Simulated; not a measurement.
## The valence band of Sb2S3 as photoemission sees it

Wanted: projected DOS of Sb2S3, weighted into photoemission and X-ray emission spectra, at several levels of theory. Spin–orbit coupling is left out of the bands throughout.

Program: an electronic-structure code. Level of theory: DFT, PBEsol, plane-wave PAW, default files, scalar-relativistic, in the first sound run; inputs show where later runs differ. Results are calculated unless marked as measured.

**Measured values to reproduce.**

For Sb2S3, orthorhombic layered stibnite (natural single crystal), “Phase transition mechanism and bandgap engineering of Sb2S3 at gigapascal pressures” (2021, pmc:9814834) gives, by UV-visible absorption, Kubelka-Munk analysis: band gap (optical gap) 1.73 eV [optical absorption-edge gap of natural crystal; gap type not shown in passage].

Report form: the programs' logs are mostly left out.

## Step 1: The structure

Symmetry: Pnma, No. 62, orthorhombic system. The conventional cell has a = 11.311 Å, b = 3.839 Å, c = 11.223 Å, α = 90.00°, β = 90.00°, γ = 90.00°. Sb has 5 S at 2.46 to 2.85 Å nearest. Nearest to Sb lie 6 S at 2.52 to 3.16 Å. Nearest to S lie 3 Sb at 2.54 to 3.16 Å. S has 5 Sb at 2.46 to 3.11 Å nearest. Nearest to S lie 3 Sb at 2.52 to 2.68 Å. Farther neighbours and most contacts between anions are not listed.

## Step 2: Self-consistent run, DOS and bands

The base run gives the projected DOS, from which the spectra are built. The DOS is taken on a denser mesh than the density.

Input file input.yaml:

```yaml
crystal:
  lattice:
    - [11.311, 0.0, 0.0]
    - [0.0, 3.8389, 0.0]
    - [0.0, 0.0, 11.223]
  atoms:
    - { symbol: Sb, position: [0.64941, 0.25, 0.96398] }
    - { symbol: Sb, position: [0.85059, 0.75, 0.46398] }
    - { symbol: Sb, position: [0.14941, 0.25, 0.53602] }
    - { symbol: Sb, position: [0.35059, 0.75, 0.03602] }
    - { symbol: Sb, position: [0.52939, 0.75, 0.67405] }
    - { symbol: Sb, position: [0.97061, 0.25, 0.17405] }
    - { symbol: Sb, position: [0.02939, 0.75, 0.82595] }
    - { symbol: Sb, position: [0.47061, 0.25, 0.32595] }
    - { symbol: S, position: [0.6249, 0.25, 0.5611] }
    - { symbol: S, position: [0.8751, 0.75, 0.0611] }
    - { symbol: S, position: [0.1249, 0.25, 0.9389] }
    - { symbol: S, position: [0.3751, 0.75, 0.4389] }
    - { symbol: S, position: [0.4502, 0.25, 0.877] }
    - { symbol: S, position: [0.0498, 0.75, 0.377] }
    - { symbol: S, position: [0.9502, 0.25, 0.623] }
    - { symbol: S, position: [0.5498, 0.75, 0.123] }
    - { symbol: S, position: [0.70786, 0.75, 0.80819] }
    - { symbol: S, position: [0.79214, 0.25, 0.30819] }
    - { symbol: S, position: [0.20786, 0.75, 0.69181] }
    - { symbol: S, position: [0.29214, 0.25, 0.19181] }
kpoints:
  mp_grid: { grid: [2, 6, 2] }
  band_path:
    path:
      - [0.0, 0.0, 0.0]
      - [0.5, 0.0, 0.0]
      - [0.5, 0.5, 0.0]
      - [0.0, 0.5, 0.0]
      - [0.0, 0.0, 0.0]
      - [0.0, 0.0, 0.5]
      - [0.5, 0.0, 0.5]
      - [0.5, 0.5, 0.5]
      - [0.0, 0.5, 0.5]
      - [0.0, 0.0, 0.5]
    npoints: 6
scf:
  occupations: { method: fermi_dirac, width: 0.02 }
  n_extra_bands: 40
hamiltonian:
  xc: pbesol
  pseudopotentials: { kind: paw }
output:
  forces: true
  stress: true
  dos:
    projected:
      site_lists:
        Sb1: [0, 1, 2, 3]
        Sb5: [4, 5, 6, 7]
        S9: [8, 9, 10, 11]
        S13: [12, 13, 14, 15]
        S17: [16, 17, 18, 19]
    de: 0.05
    e_range: [-30, 12]
    nscf_kmesh: { grid: [4, 10, 4] }
  fatbands: true
  write_density: true
  write_potential: true
  elf: true
  volumetric_format: npy
```

Run with:

```sh
> dft run input.yaml --threads 2 --pin off --max-ram 6144MiB --backend cpu --events-out ev --progress --plain --runs-dir out
```

Elapsed: 4.8 min, on 2 threads of Arm Neoverse V2, shared host; peak memory 2.4 GiB; 9.5 min of CPU time.

This step gave:

```
free energy                                    : -61889.2094 eV
Fermi energy                                   : 7.726 eV
symmetry operations                            : 8
pressure                                       : -0.4101 GPa
gap on the k-mesh                              : 1.236 eV
zero of energy                                 : valence-band maximum
share of occupied states in no projected shell : 0.0055 of the occupied states in the window
gap on the path                                : 1.234 eV
least direct gap on the path                   : 1.312 eV
valence top on path                            : 0 eV
```

The electronic bands at the labelled points (eV, zero at the valence-band maximum; v1 is the highest filled band, c1 the lowest empty one):

```
  point     v4     v3     v2     v1    c1    c2    c3    c4
      Γ  -0.21  -0.20  -0.20   0.00  1.34  1.48  1.52  1.73
halfway  -0.22  -0.14  -0.10  -0.07  1.46  1.55  1.55  1.64
      X  -0.21  -0.21  -0.03  -0.03  1.47  1.47  1.72  1.72
halfway  -0.58  -0.58  -0.38  -0.38  1.61  1.61  2.53  2.53
      S  -0.46  -0.46  -0.46  -0.46  2.18  2.18  2.18  2.18
halfway  -0.60  -0.60  -0.32  -0.32  2.14  2.14  2.20  2.20
      Y  -0.67  -0.67  -0.23  -0.23  2.12  2.12  2.19  2.19
halfway  -0.60  -0.44  -0.41  -0.29  1.51  2.04  2.28  2.50
      Γ  -0.21  -0.20  -0.20   0.00  1.34  1.48  1.52  1.73
halfway  -0.25  -0.16  -0.11  -0.07  1.26  1.31  1.74  2.00
      Z  -0.20  -0.20  -0.08  -0.08  1.24  1.24  2.05  2.05
halfway  -0.27  -0.27  -0.14  -0.14  1.26  1.26  2.05  2.05
      U  -0.35  -0.35  -0.24  -0.24  1.27  1.27  2.05  2.05
halfway  -0.40  -0.40  -0.38  -0.38  2.06  2.06  2.15  2.15
      R  -0.80  -0.80  -0.80  -0.80  2.02  2.02  2.02  2.02
halfway  -0.84  -0.84  -0.59  -0.59  1.87  1.87  2.11  2.11
      T  -0.73  -0.73  -0.50  -0.50  1.79  1.79  2.11  2.11
halfway  -0.41  -0.41  -0.33  -0.33  1.94  1.94  1.99  1.99
      Z  -0.20  -0.20  -0.08  -0.08  1.24  1.24  2.05  2.05
```

Of the projections kept (Sb s, Sb p, S s, S p, not projected), the largest for each band there; the rest of the weight can lie on other orbitals:

```
point        v4        v3        v2        v1         c1         c2         c3         c4
    Γ  S p 0.70  S p 0.75  S p 0.68  S p 0.71  Sb p 0.66  Sb p 0.59  Sb p 0.57  Sb p 0.59
    X  S p 0.71  S p 0.71  S p 0.73  S p 0.73  Sb p 0.62  Sb p 0.62  Sb p 0.55  Sb p 0.55
    S  S p 0.76  S p 0.76  S p 0.76  S p 0.76  Sb p 0.53  Sb p 0.53  Sb p 0.53  Sb p 0.53
    Y  S p 0.82  S p 0.82  S p 0.71  S p 0.71  Sb p 0.58  Sb p 0.58  Sb p 0.61  Sb p 0.61
    Γ  S p 0.70  S p 0.75  S p 0.68  S p 0.71  Sb p 0.66  Sb p 0.59  Sb p 0.57  Sb p 0.59
    Z  S p 0.75  S p 0.75  S p 0.77  S p 0.77  Sb p 0.59  Sb p 0.59  Sb p 0.58  Sb p 0.58
```

The DOS has structure finer than the step of the table below, so its rows give means over 2 eV, whole bins alone (the curve runs from -29.4 to 7.64 eV). Peaks (eV: height): total -28.9: 550; S 3p -2.7: 13.1, -1.3: 17.2, -1.0: 14.2, -0.5: 17.1; Sb 5p 2.6: 13.2, 3.1: 9.90, 3.4: 11.5, 4.1: 9.92; S 3s -12.3: 14.4, -11.9: 33.8; Sb 5s -14.1: 1.70, -9.1: 8.51, -8.6: 6.45, -0.5: 2.99.

DOS against E, zero at the valence-band maximum; means over each step; values in states/eV/cell:

```
E (eV)  total    S 3p    Sb 5p    S 3s   Sb 5s    Sb 4d
   -28   36.1  0.0310  0.00169  0.0116  7.6e-5     36.1
   -26      0       0        0       0       0        0
   -24      0       0        0       0       0        0
   -22      0       0        0       0       0        0
   -20      0       0        0       0       0        0
   -18      0       0        0       0       0        0
   -16      0       0        0       0       0        0
   -14   3.18   0.146    0.394    1.89   0.748   9.0e-4
   -12   8.82   0.180     1.10    6.90   0.605   0.0130
   -10   1.03   0.247   0.0162  0.0845   0.676        0
    -8   6.19    1.31    0.181    1.12    3.56  0.00180
    -6   2.35    1.03    0.627   0.282   0.386   9.1e-4
    -4   12.2    7.56     3.98   0.332   0.214  0.00974
    -2   15.0    11.2     2.67   0.324   0.483   0.0138
     0   7.26    5.60    0.611  0.0567   0.845  0.00442
     2   9.36    2.62     5.34   0.546   0.196  0.00268
     4   13.4    4.30     6.81   0.313   0.168  0.00256
     6   7.73   0.940     1.16  0.0557  0.0335        0
```

Sums over each group's atoms; a table of it gives point samples, which can step over narrow peaks. DOS of the group against E, zero at the valence-band maximum; 7 of 12 lines; values in states/eV:

| E (eV) | S9: S 3p | S13: S 3p | S17: S 3p | Sb5: Sb 5p | Sb1: Sb 5p | Sb1: Sb 5s | Sb5: Sb 5s |
| --- | --- | --- | --- | --- | --- | --- | --- |
| -16 | 0 | 0 | 0 | 0 | 0 | 0 | 0 |
| -14 | 0.0373 | 0.0687 | 0.0598 | 0.144 | 0.220 | 0.767 | 0.376 |
| -12 | 0.103 | 0.0608 | 0.0901 | 1.25 | 1.33 | 0.347 | 0.269 |
| -10 | 0 | 0 | 0 | 0 | 0 | 0 | 0 |
| -8 | 0.386 | 0.385 | 0.338 | 0.0863 | 0.0779 | 1.38 | 1.70 |
| -6 | 1.8e-4 | 3.2e-4 | 3.2e-4 | 8.2e-6 | 4.4e-5 | 7.9e-4 | 7.2e-4 |
| -4 | 2.27 | 2.27 | 2.42 | 1.88 | 1.78 | 0.0719 | 0.104 |
| -2 | 2.52 | 4.06 | 3.25 | 1.19 | 1.58 | 0.193 | 0.203 |
| 0 | 0.848 | 0.518 | 0.712 | 0.118 | 0.0801 | 0.253 | 0.164 |
| 2 | 1.09 | 0.970 | 0.800 | 3.74 | 2.69 | 0.177 | 0.100 |
| 4 | 1.54 | 1.61 | 1.56 | 4.15 | 3.12 | 0.0701 | 0.113 |
| 6 | 0.112 | 0.324 | 0.166 | 0.211 | 0.341 | 0.00982 | 0.00438 |

Simulated valence spectra by photon energy, shown to 13 eV, since a deeper line would dwarf them at some energies; the 100 % can be that line's tail at the edge; this run's widths, added to any smearing of the DOS itself: Gaussian 0.2 eV, Lorentzian 0.1 eV. Table of intensity by binding energy, zero at the valence-band maximum; values in % of the maximum within 13 eV:

```
binding energy (eV)  21.2 eV  100 eV  1486.7 eV  8047.8 eV  9251.7 eV
               -1.0    0.995   0.890      0.360      0.309      0.318
               -0.5     2.01    1.80      0.691      0.622      0.644
                0.0     17.9    16.3       6.10       6.23       6.53
                0.5     90.4    81.5       29.7       28.9       30.2
                1.0     86.1    76.4       24.6       18.1       18.4
                1.5     92.6    81.4       24.6       14.5       14.4
                2.0     75.7    60.8       23.0       17.4       17.4
                2.5     78.3    59.4       25.0       20.8       20.8
                3.0     75.8    55.6       24.5       20.8       20.8
                3.5     74.7    53.2       24.0       20.4       20.4
                4.0     62.1    43.8       20.3       17.4       17.4
                4.5     76.9    53.4       25.6       22.6       22.6
                5.0     35.7    23.8       11.9       10.6       10.6
                5.5     11.0    7.50       3.92       3.63       3.63
                6.0     1.53    1.49       1.03       1.28       1.33
                6.5     2.93    6.27       6.22       9.98       10.6
                7.0     3.33    7.52       7.80       13.0       13.9
                7.5     5.89    12.5       13.0       22.3       23.8
                8.0     8.05    17.4       18.5       33.2       35.5
                8.5     13.7    27.2       29.3       54.5       58.6
                9.0     17.0    31.2       33.6       65.7       70.9
                9.5    0.949    1.84       1.94       3.44       3.69
               10.0    0.335   0.849      0.861       1.22       1.28
               10.5    0.213   0.866      0.874       1.04       1.07
               11.0        -    1.44       1.46       1.56       1.58
               11.5        -    7.73       7.74       7.81       7.83
               12.0        -    81.0       81.4       82.3       82.4
               12.5        -    39.8       41.4       46.0       46.7
```

Maxima picked by a test of local sharpness, so broad peaks and shoulders can be missing; peaks within 0.45 eV of a curve's cut are left out. Valence peaks, by row, the first 40 of 67 rows:

| photon energy (eV) | binding energy (eV) | height (% of the maximum within 13 eV) | main shell | its share (%) |
| --- | --- | --- | --- | --- |
| 21.2 | 8.937 | 18.24 | S 3p | 88.95 |
| 21.2 | 7.837 | 8.387 | S 3p | 83.2 |
| 21.2 | 6.787 | 4.235 | S 3p | 80.46 |
| 21.2 | 5.187 | 42 | S 3p | 62.64 |
| 21.2 | 4.387 | 84.66 | S 3p | 66.69 |
| 21.2 | 3.787 | 71.52 | S 3p | 68.27 |
| 21.2 | 3.287 | 87.65 | S 3p | 69.17 |
| 21.2 | 2.687 | 89.76 | S 3p | 73.09 |
| 21.2 | 2.087 | 78.48 | S 3p | 78.56 |
| 21.2 | 1.337 | 100 | S 3p | 91.81 |
| 21.2 | 0.4869 | 91.83 | S 3p | 90.52 |
| 100 | 28.89 | 3019 | Sb 4d | 99.95 |
| 100 | 13.99 | 15.29 | S 3s | 78.87 |
| 100 | 13.54 | 23.21 | S 3s | 80.1 |
| 100 | 11.89 | 100 | S 3s | 95.5 |
| 100 | 8.937 | 33.77 | S 3p | 44.59 |
| 100 | 8.537 | 27.95 | S 3p | 40.33 |
| 100 | 7.887 | 17.95 | S 3p | 36.22 |
| 100 | 5.187 | 27.89 | S 3p | 87.54 |
| 100 | 4.387 | 58.84 | S 3p | 89.06 |
| 100 | 3.287 | 62.52 | S 3p | 90.01 |
| 100 | 2.687 | 67.5 | S 3p | 90.21 |
| 100 | 2.087 | 62.27 | S 3p | 91.9 |
| 100 | 1.337 | 88.61 | S 3p | 96.17 |
| 100 | 0.4869 | 82.79 | S 3p | 93.2 |
| 1487 | 28.89 | 4957 | Sb 4d | 99.99 |
| 1487 | 13.99 | 16.92 | S 3s | 67.82 |
| 1487 | 13.54 | 25.23 | S 3s | 70.1 |
| 1487 | 11.89 | 100 | S 3s | 90.86 |
| 1487 | 8.937 | 36.23 | Sb 5s | 70.22 |
| 1487 | 8.537 | 29.99 | Sb 5s | 64.38 |
| 1487 | 7.887 | 18.97 | Sb 5s | 57.36 |
| 1487 | 5.187 | 14.17 | Sb 5p | 49.94 |
| 1487 | 4.387 | 27.89 | Sb 5p | 45.55 |
| 1487 | 3.287 | 28.33 | S 3p | 44.65 |
| 1487 | 2.687 | 29.04 | S 3p | 47.14 |
| 1487 | 2.137 | 24.46 | S 3p | 52.02 |
| 1487 | 1.337 | 26.63 | S 3p | 71.94 |
| 1487 | 0.4869 | 30.29 | S 3p | 57.25 |
| 8048 | 28.89 | 1510 | Sb 4d | 99.97 |

The intensity has structure finer than the step of the table below, so its rows give means over 1 eV, whole bins alone (the curve runs from -29.4 to 1.44 eV). Peaks (eV: height): S K-beta -1.3: 100.0; S K-beta, E along x -1.3: 112; S K-beta, E along y -1.0: 91.8; S K-beta, E along z -1.5: 99.5; S L2,3 -12.0: 100.0.

Shapes are the site's partial DOS without matrix elements, which overweights lines from ligand s bands. Intensity against emission energy less the core level's binding energy, zero at the valence-band maximum; means over each step; values in % of the unpolarised maximum:

| emission energy less the core level's binding energy (eV) | S K-beta | S K-beta, E along x | S K-beta, E along y | S K-beta, E along z | S L2,3 |
| --- | --- | --- | --- | --- | --- |
| -28 | 0.176 | 0.186 | 0.171 | 0.169 | 0.0169 |
| -27 | 0.0966 | 0.0986 | 0.0953 | 0.0958 | 0.00652 |
| -26 | 0.0935 | 0.0948 | 0.0925 | 0.0934 | 0.00709 |
| -25 | 0.0987 | 0.0998 | 0.0977 | 0.0988 | 0.00811 |
| -24 | 0.107 | 0.108 | 0.106 | 0.107 | 0.00949 |
| -23 | 0.118 | 0.119 | 0.117 | 0.118 | 0.0113 |
| -22 | 0.131 | 0.132 | 0.130 | 0.131 | 0.0137 |
| -21 | 0.147 | 0.149 | 0.145 | 0.147 | 0.0171 |
| -20 | 0.167 | 0.169 | 0.165 | 0.167 | 0.0219 |
| -19 | 0.192 | 0.195 | 0.189 | 0.192 | 0.0292 |
| -18 | 0.225 | 0.229 | 0.220 | 0.225 | 0.0412 |
| -17 | 0.271 | 0.279 | 0.263 | 0.271 | 0.0630 |
| -16 | 0.345 | 0.363 | 0.328 | 0.345 | 0.113 |
| -15 | 0.550 | 0.625 | 0.476 | 0.548 | 0.524 |
| -14 | 1.59 | 2.03 | 1.19 | 1.53 | 14.3 |
| -13 | 2.61 | 2.87 | 2.23 | 2.73 | 36.1 |
| -12 | 2.14 | 2.36 | 1.78 | 2.29 | 73.5 |
| -11 | 1.37 | 1.39 | 1.34 | 1.38 | 3.95 |
| -10 | 2.80 | 2.62 | 3.14 | 2.64 | 0.389 |
| -9 | 11.6 | 10.4 | 13.2 | 11.3 | 6.55 |
| -8 | 10.9 | 11.0 | 11.6 | 10.2 | 8.70 |
| -7 | 7.06 | 7.91 | 6.62 | 6.64 | 4.78 |
| -6 | 10.2 | 8.81 | 10.9 | 10.7 | 1.14 |
| -5 | 35.6 | 31.8 | 36.9 | 38.1 | 1.60 |
| -4 | 62.1 | 59.5 | 65.4 | 61.5 | 2.59 |
| -3 | 75.8 | 77.1 | 79.6 | 70.8 | 3.01 |
| -2 | 85.7 | 92.7 | 75.3 | 89.1 | 2.43 |
| -1 | 94.9 | 101 | 89.5 | 94.1 | 1.18 |
| 0 | 44.8 | 42.2 | 44.5 | 47.7 | 0.369 |

Sums over each group's atoms; left-over states aren't shared out by site. Site centres, by row:

```csv
group,element,shell,occupied states,centre of occupied part (eV),centre up to the window's top (eV)
Sb1,Sb,5s,7.53,-7.717,-7.17
Sb1,Sb,5p,9.593,-4.789,0.02572
Sb1,Sb,4d,39.99,-28.84,-28.84
Sb5,Sb,5s,7.5,-7.775,-7.188
Sb5,Sb,5p,9.582,-4.74,0.006229
Sb5,Sb,4d,39.99,-28.88,-28.88
S9,S,3s,7.334,-11.21,-10.13
S9,S,3p,18.36,-2.76,-1.371
S13,S,3s,7.332,-11.25,-10.14
S13,S,3p,18.28,-2.87,-1.358
S17,S,3s,7.336,-11.29,-10.18
S17,S,3p,18.08,-2.91,-1.426
```

Window up to 7.6 eV. Shell moments, by row:

```
element  shell  occupied states an atom  centre of occupied part (eV)  rms width of occupied part (eV)  centre up to the window's top (eV)  rms width up to the window's top (eV)
      S     3s                    1.833                        -11.25                            2.862                              -10.15                                  4.705
      S     3p                     4.56                        -2.846                            2.472                              -1.385                                  3.522
     Sb     5s                    1.879                        -7.746                            3.793                              -7.179                                  4.436
     Sb     5p                    2.397                        -4.765                            3.661                             0.01598                                  4.764
     Sb     4d                    9.998                        -28.86                           0.7896                              -28.86                                 0.8786
```

ELF in the ac plane at fractional y = 0.250, with atoms of Sb and S within 0.2 Å of it. It is the smooth field of the valence electrons, not physical close to the nuclei.

Ten even steps from '_' (0.00) to '@' (0.91), each cell a mean:
```
++%%@@**==%%@@%%--____::++######**==--..____..==**==__________..
++%%##::..##@@@@==__..++%%%%####%%##--::____::==++--__________..
--**%%####@@@@%%--__::##@@++__::%%%%++--::------::..__________..
..--++##%%%%##==..__::##@@##==++%%##==::::::::..________________
__..::----::..______..++%%@@@@@@%%++::__________________________
..____________________..==******==::____________________..----::
**--..____________________......______....____________--**%%%%%%
%%**--........__________________....--==++++--..____::**@@@@%%%%
%%%%++--::::::::..______________::++##%%%%@@%%**..__::##@@++..::
%%%%==::::::--==--..__________..==##%%++==%%@@%%--__::##@@##--==
%%**--..____..==++--__________::**%%%%--..**@@%%--__..==%%%%%%%%
==----..____..++**--__________..==%%@@@@%%@@@@**::____..--++++++
....--------==****::________....::==##@@@@%%++::________........
____..--==++**++::______..::::------------::....--====--..______
______....::::..______..::::::::--====::____--**##%%%%##++::____
__________________....::::::______==**==..::##@@##==**%%##--..__
::....______::++****++==--::____..==**==..==@@@@**__::%%%%++::::
==++==..__::##@@@@@@@@%%**--::::--++**--__--%%@@@@####@@##==----
::++**==__==@@@@%%--++%%%%++----====::____..++%%%%%%%%##==--....
__--**++..--%%@@**..--####==......____________::--------::..____
..==++==__..**%%%%##%%%%**--__________________________..::::..__
--==--::..__..--**####**--..________....::--==::..____..::::----
::--==****==::....::::....________..::--==++****==..____....::::
--**@@@@@@@@##==..______..::::::::::----....--****--__________..
```
Columns run along a (11.3 Å), rows up along c (11.2 Å). Atoms in or near the plane, at fractional coordinates: Sb at (0.65, 0.96), Sb at (0.15, 0.54), Sb at (0.97, 0.17), Sb at (0.47, 0.33), S at (0.62, 0.56), S at (0.12, 0.94), S at (0.45, 0.88), S at (0.95, 0.62), S at (0.79, 0.31), S at (0.29, 0.19).

(Part 1 of 3 ends here.)

[Logs are printed without paths, hosts, clocks, repeated set-up lines and the standing remarks that a program may print on its own settings, such as how far it seeks lower states.]

[Hosts, paths, dates, database ids (printed as entryN), source tags and the programs' standing remarks are cut or masked in the printed files.]

[Maps of the electrostatic potential energy from the program leave out the sawtooth potential of an applied field or a dipole correction, so their vacuum need not be flat; work functions include it.]

[Peak lists hold at most the 14 tallest peaks of each spectrum; further lines can be left out.]
